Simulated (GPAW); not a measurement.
A computed Ag L₃-edge spectrum of one site in a crystal of Ag and Ti. Method: GPAW, PBE, excited-electron core hole (neutral cell) in a small cell, dipole transitions, broadening that rises with energy.

Energy from the lowest empty level; intensity scaled to a mean of 1 over the first 20 eV:

| E (eV) | intensity |
| --- | --- |
| -2.0 | 0.03 |
| -1.5 | 0.08 |
| -1.0 | 0.18 |
| -0.5 | 0.34 |
| 0.0 | 0.55 |
| 0.5 | 0.76 |
| 1.0 | 0.93 |
| 1.5 | 1.00 |
| 2.0 | 0.97 |
| 2.5 | 0.84 |
| 3.0 | 0.69 |
| 3.5 | 0.58 |
| 4.0 | 0.52 |
| 4.5 | 0.52 |
| 5.0 | 0.56 |
| 5.5 | 0.63 |
| 6.0 | 0.73 |
| 6.5 | 0.83 |
| 7.0 | 0.93 |
| 7.5 | 1.03 |
| 8.0 | 1.13 |
| 8.5 | 1.21 |
| 9.0 | 1.28 |
| 9.5 | 1.32 |
| 10.0 | 1.33 |
| 10.5 | 1.32 |
| 11.0 | 1.29 |
| 11.5 | 1.25 |
| 12.0 | 1.21 |
| 12.5 | 1.16 |
| 13.0 | 1.12 |
| 13.5 | 1.08 |
| 14.0 | 1.05 |
| 14.5 | 1.02 |
| 15.0 | 1.02 |
| 15.5 | 1.05 |
| 16.0 | 1.09 |
| 16.5 | 1.14 |
| 17.0 | 1.18 |
| 17.5 | 1.18 |
| 18.0 | 1.15 |
| 18.5 | 1.08 |
| 19.0 | 1.00 |
| 19.5 | 0.95 |
| 20.0 | 0.94 |
| 20.5 | 0.98 |
| 21.0 | 1.08 |
| 21.5 | 1.19 |
| 22.0 | 1.30 |
| 22.5 | 1.39 |
| 23.0 | 1.43 |
| 23.5 | 1.44 |
| 24.0 | 1.42 |
| 24.5 | 1.38 |
| 25.0 | 1.33 |
| 25.5 | 1.26 |
| 26.0 | 1.20 |
| 26.5 | 1.13 |
| 27.0 | 1.07 |
| 27.5 | 1.02 |
| 28.0 | 0.99 |
| 28.5 | 0.97 |
| 29.0 | 0.98 |
| 29.5 | 0.99 |
| 30.0 | 1.01 |
| 30.5 | 1.03 |
| 31.0 | 1.05 |
| 31.5 | 1.06 |
| 32.0 | 1.06 |

Question: What surroundings does the absorber have?

At an L edge the dipole rule selects empty d and s states; the absorber's d shell is nominally full, so the onset shows only d character mixed into the empty bands. It is atom 1 of TiAg (P4/mmm), with 8 Ti at 2.89 Å and 4 Ag at 2.90 Å (cuboctahedral, site symmetry 4/mmm). Its main maxima below 30 eV lie at 1.6 eV (1.01), 10.0 eV (1.33), 17.4 eV (1.19) and 23.4 eV (1.44). A near-edge spectrum doesn't fix the structure by itself; it is matched against candidates. Only the L₃ part is meant: spin–orbit coupling of the core level isn't computed and the L₂ copy isn't added. The script folds with a Gaussian, whereas the core hole's own line is a Lorentzian, so the onset is too steep and the first peak too high. The holes are only 5.8 Å apart, so the shape is probably not converged with cell size; no larger cell was run here. Lifetime broadening is put in by hand, and intensities beyond about 20 eV depend on it and on the partial waves. The structure is a published determination, not relaxed.

Run times and hardware (GPAW, PBE, TiAg, cutoff 430 eV), all on 2 MPI ranks of Arm Neoverse V1, shared host:

| run | atoms | k-mesh | spectrum's k-mesh | empty bands | core hole | wall time |
| --- | --- | --- | --- | --- | --- | --- |
| SCF | 2 | 9×9×6 | – | – | – | 13 s |
| core-level spectrum | 8 | 6×6×6 | 6×6×6 | 105 | XCH | 5.6 min |

[Hosts, paths, dates, database ids (printed as entryN), source tags and the programs' standing remarks are cut or masked in the printed files.]

[Lists of maxima count a maximum above −3 eV only where it reaches 4 % of the highest in the window and stands out from its surroundings by 2 % of it (1.5 % where it reaches 55 %); shoulders and weaker maxima are passed over, and of the rest the first, up to two pre-edge ones and the few strongest are named.]
